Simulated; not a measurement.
**Quasiparticle gap of SiC (F-43m)**

How far does one-shot GW move the PBE gap of SiC (F-43m)?

Main program and level: unnamed code; PBE, then G0W0 on it, plane waves, PAW.

**Experimental background.**

- Gap 2.4 eV: Tauc optical (indirect) gap of annealed polycrystalline 3C-SiC; UV-VIS spectroscopic ellipsometry, Tauc analysis; film (CVD ultrathin polycrystalline film, annealed, about 5 nm grains) (“On-Demand CMOS-Compatible Fabrication of Ultrathin Self-Aligned SiC Nanowire Arrays”, 2018, pmc:6267454).

- Gap 2.39 eV: band gap at cryogenic temperature; bulk crystal (literature value) (quoted in “Silicon carbide diodes for neutron detection”, 2020, arxiv:2009.14696).

Most raw output is cut from this account.

### Step 1. Set-up

The structure is cubic, space group F-43m (No. 216). The conventional cell has a = 4.358 Å, b = 4.358 Å, c = 4.358 Å, α = 90.00°, β = 90.00°, γ = 90.00°. Si has 4 C at 1.89 Å nearest. Nearest to C lie 4 Si at 1.89 Å. Farther neighbours are not listed.

The cell and positions come from the Crystallography Open Database and are kept as given unless a step says otherwise. The default PAW set here is soft_2. Its files were made with PBE.

### Step 2. The PBE band structure

The cheap functional maps the bands first; the places of the edges decide which points the dearer methods must see.

This step: DFT, PBE, plane waves, PAW.

The input, input.yaml:

```yaml
crystal:
  lattice:
    - [0.0, 2.179, 2.179]
    - [2.179, 0.0, 2.179]
    - [2.179, 2.179, 0.0]
  atoms:
    - { symbol: Si, position: [0.0, 0.0, 0.0] }
    - { symbol: C, position: [0.25, 0.25, 0.25] }
kpoints:
  mp_grid: { grid: [10, 10, 10] }
  band_path:
    path:
      - [[0.0, 0.0, 0.0], [-0.5, -0.5, 0.0], [-0.375, -0.375, 0.25]]
      - [[-0.375, 0.0, 0.375], [0.0, 0.0, 0.0], [0.0, 0.0, 0.5], [-0.5, -0.25, 0.25], [-0.5, -0.5, 0.0]]
    npoints: 10
hamiltonian:
  xc: pbe
scf:
  occupations: { method: fermi_dirac, width: 0.02 }
  n_extra_bands: 4
output:
  eigenvalues: true
  write_density: true
  write_potential: true
  elf: true
  volumetric_format: npy
```

Started as:

```
$ dft run input.yaml --threads 2 --pin off --max-ram 92160MiB --backend cuda --events-out ev --progress --plain --runs-dir out --devices 1 --max-vram 13GiB  # rebuilt from the run's record
```

Wall time 3.1 s (1 × NVIDIA H100 80GB HBM3 (shared by 6 runs) with 2 threads of AMD EPYC 7R13 (Zen 3), shared host); peak memory 0.87 GiB.

Numbers from this step:

```
filled bands         : 4
gap                  : 1.359 eV
valence top at       : Γ
conduction bottom at : X
least direct gap     : 4.546 eV
```

The gap is indirect, with the least direct gap 3.19 eV higher.

Electronic bands along the path, in eV, zero at the top of the highest nominally filled band; v1 is the highest filled band, c1 the lowest empty one:

```
    point      v4     v3     v2     v1    c1    c2     c3     c4
        Γ  -15.40   0.00   0.00   0.00  6.21  7.31   7.31   7.31
  halfway  -13.81  -3.35  -1.93  -1.93  4.06  6.34  10.58  10.58
        X  -10.38  -7.80  -3.19  -3.19  1.36  4.33  14.02  14.02
  halfway  -10.33  -7.64  -4.22  -3.03  2.10  5.31  13.34  13.56
        U  -10.39  -7.27  -5.54  -2.59  3.11  7.77  11.84  12.45
jump to K  -10.39  -7.27  -5.54  -2.59  3.11  7.77  11.84  12.45
  halfway  -13.63  -4.48  -2.92  -0.54  6.77  7.83   8.25   9.04
        Γ  -15.40   0.00   0.00   0.00  6.21  7.31   7.31   7.31
  halfway  -14.21  -4.29  -0.61  -0.61  5.98  7.91   7.91   9.34
        L  -11.84  -8.53  -1.05  -1.05  5.43  7.23   7.23  10.04
  halfway  -11.19  -7.83  -3.71  -2.26  5.25  7.27  10.14  11.00
        W  -10.15  -7.02  -4.99  -4.68  5.21  9.44   9.46   9.77
  halfway  -10.28  -7.49  -4.07  -4.04  3.06  6.01  11.94  13.31
        X  -10.38  -7.80  -3.19  -3.19  1.36  4.33  14.02  14.02
```

Electrostatic potential energy in the ac plane of a cell with a along [110], b along [-110] and c along [001] of the cube at fractional y = 0.000, with atoms of Si and C within 0.2 Å of it. With pseudopotentials it is smooth inside the atoms' cores, unlike the true potential.

Ten even steps from '_' (-58 eV) to '@' (13 eV), each cell a mean:
```
__--##%%%%%%##--__..++%%%%%%%%++..
==**%%++--**%%**==++####====####++
%%%%##::__::##%%%%%%%%++____++%%%%
@@@@%%--__--%%@@@@@@@@**....**@@@@
@@@@@@##**%%@@@@@@@@@@%%####%%@@@@
@@@@@@@@@@@@@@@@@@@@@@@@@@@@@@@@@@
@@@@@@@@@@@@@@@@@@@@@@@@@@@@@@@@@@
@@@@@@@@@@@@@@@@@@@@@@@@@@@@@@@@@@
@@@@@@@@@@@@@@@@@@@@@@@@@@@@@@@@@@
##%%@@@@@@@@@@######%%@@@@@@@@%%##
::==##@@@@@@##==::--**%%@@@@%%**--
__::##@@@@@@**::__..==%%@@@@%%==__
```
Columns run along a (6.2 Å; values clipped at the 3rd and 97th percentile), rows up along c (4.4 Å), edges of the conventional cell, whose origin can differ from the input's. Atoms in or near the plane, at fractional coordinates: Si at (0.50, 0.00), Si at (0.00, 0.00), C at (0.75, 0.75), C at (0.25, 0.75).

Valence density in the ac plane of a cell with a along [110], b along [-110] and c along [001] of the cube at fractional y = 0.000, with atoms of Si and C within 0.2 Å of it. It is the smooth field of the valence electrons, not physical close to the nuclei.

Values in e/Å³, 7 rows by 16 columns, each cell a mean:
```
0.2 0.5 0.8 1.0 1.0 0.9 0.7 0.3 0.2 0.5 0.8 1.0 1.0 0.9 0.7 0.3
0.3 0.5 1.1 1.7 1.8 1.4 0.7 0.4 0.3 0.5 1.1 1.7 1.8 1.4 0.7 0.4
0.1 0.2 0.6 1.1 1.2 0.8 0.3 0.1 0.1 0.2 0.6 1.1 1.2 0.8 0.3 0.1
0.1 0.1 0.2 0.3 0.3 0.2 0.1 0.1 0.1 0.1 0.2 0.3 0.3 0.2 0.1 0.1
0.1 0.1 0.1 0.1 0.1 0.1 0.1 0.1 0.1 0.1 0.1 0.1 0.1 0.1 0.1 0.1
0.3 0.2 0.2 0.1 0.1 0.1 0.2 0.3 0.3 0.2 0.2 0.1 0.1 0.1 0.2 0.3
0.1 0.3 0.3 0.2 0.2 0.3 0.3 0.2 0.1 0.3 0.3 0.2 0.2 0.3 0.3 0.2
```
Columns run along a (6.2 Å), rows up along c (4.4 Å), edges of the conventional cell, whose origin can differ from the input's. Atoms in or near the plane, at fractional coordinates: Si at (0.50, 0.00), Si at (0.00, 0.00), C at (0.75, 0.75), C at (0.25, 0.75).

### Step 3. G0W0 on the 6×6×6 mesh

G0W0 replaces the xc potential by the self-energy, built once from these orbitals. Only a window of levels is corrected, while the sums run over the empty bands that the input names.

This step: G0W0 on PBE, plane waves, PAW.

input.yaml, the sections that differ from step 2:

```yaml
kpoints:
  mp_grid: { grid: [6, 6, 6] }
scf:
  occupations: { method: fixed }
gw:
  n_empty_bands: 132
  ecut_chi: 200.0
  qp_bands: [v2, c2]
  qp_kpoints: band_edges
  screening: { model: contour_deformation }
# crystal, hamiltonian: as in step 2
# output: removed
```

The job ended after 6.5 s (1 × NVIDIA H100 80GB HBM3 (shared by 6 runs) with 2 threads; peak memory 1 GiB; 8.3 s of CPU time).

This step gave:

| Item | Value |
| --- | --- |
| bands summed | 136 |
| RPA ε∞ on this mesh (eigenvalues) | 7.140, 7.140, 7.140 |
| plane waves in the screening matrix | 137 |
| q-points in the mesh | 216 |
| G0W0 gap on the mesh | 2.244 eV |
| k of the valence top | 0, 0, 0 |
| k of the conduction bottom | 0, -0.5, -0.5 |
| starting gap on the mesh | 1.353 eV |
| Z at the valence top | 0.7886 |
| Z at the conduction bottom | 0.8175 |
| least direct G0W0 gap on the computed points | 5.617 eV |

The gap on the mesh goes from 1.35 eV to 2.24 eV, a correction of +0.89 eV. Between the two edge states, bare exchange in place of the xc potential would open the gap by 6.83 eV, and correlation takes back 5.94 eV.

Limits: finite bands, cutoff and mesh. v1 is the top filled band, c1 the lowest empty one. The levels before and after the correction (eV, zero at the valence-band top of each column):

```csv
,conduction bottom,valence top
Kohn-Sham,1.35,0.00
G0W0,2.24,0.00
```

```
                         level  occupation  energy (eV)
Kohn-Sham              Γ v2-v1           2        0.000
Kohn-Sham                 Γ c1           0        6.212
Kohn-Sham                 Γ c2           0        7.303
Kohn-Sham  (0 -0.5 -0.5) v2-v1           2       -3.188
Kohn-Sham     (0 -0.5 -0.5) c1           0        1.353
Kohn-Sham     (0 -0.5 -0.5) c2           0        4.320
     G0W0              Γ v2-v1           2        0.000
     G0W0                 Γ c1           0        7.330
     G0W0                 Γ c2           0        8.561
     G0W0  (0 -0.5 -0.5) v2-v1           2       -3.373
     G0W0     (0 -0.5 -0.5) c1           0        2.244
     G0W0     (0 -0.5 -0.5) c2           0        5.392
```

How the two edges are built up, in eV (the quasiparticle level is the starting level plus Σx plus Σc less Vxc):

| run | edge | start | Σx | Σc | Vxc | Z | QP |
| --- | --- | --- | --- | --- | --- | --- | --- |
| G0W0 | valence top | 9.49 | -18.35 | 1.89 | -15.73 | 0.79 | 8.75 |
| G0W0 | conduction bottom | 10.84 | -7.14 | -4.05 | -11.35 | 0.82 | 10.99 |

### Step 4. Outcome

| Quantity | Value |
| --- | --- |
| PBE gap | 1.36 eV, indirect |
| G0W0 gap on the mesh | 2.24 eV, from k = Γ to k = (0.000, -0.500, -0.500) |
| GW settings | 6×6×6 mesh, 132 empty bands, screening to 200 eV |
| known limits | not at the basis limit |

The correction moves the gap on the mesh from 1.35 eV to 2.24 eV (+0.89 eV): the valence edge shifts by −0.74 eV and the conduction edge by +0.15 eV on the run's own scale. Z is 0.79 and 0.82 at the edges, as usual for well-defined quasiparticles. The GW step took 6.5 s, about 2.1 times the 3.1 s of the PBE step. The run is at finite bands, cutoff and mesh; with a second rung (65 bands and 120 eV gave 2.10 eV, 136 bands and 200 eV 2.24 eV), a line in one over the bands estimates the limit at 2.37 eV on this mesh. Against experiment, by G0W0@PBE: the gap of 2.24 eV lies −0.16 eV from the measured 2.4 eV (indirect, 2018); the gap of 2.24 eV lies −0.15 eV from the measured 2.39 eV (kind not stated, quoted 2020). The step to the limit would move the fundamental gap by +0.13 eV. The calculation has static nuclei and no excitons; a measured gap holds zero-point and thermal motion, which mostly lowers it.

[Paths, hosts, dates, memory and timing lines, banners, echoed tables and standing remarks are left out of the program output.]

[Logs are printed without paths, hosts, clocks, repeated set-up lines and the standing remarks that a program may print on its own settings, such as how far it seeks lower states.]

[Runs of the session that timed out or met a known fault of the program may be left out.]

[Cells called generated may have been cut or substituted from an entry of the Crystallography Open Database or the Materials Project.]

[Hosts, paths, dates, database ids (printed as entryN), source tags and the programs' standing remarks are cut or masked in the printed files.]
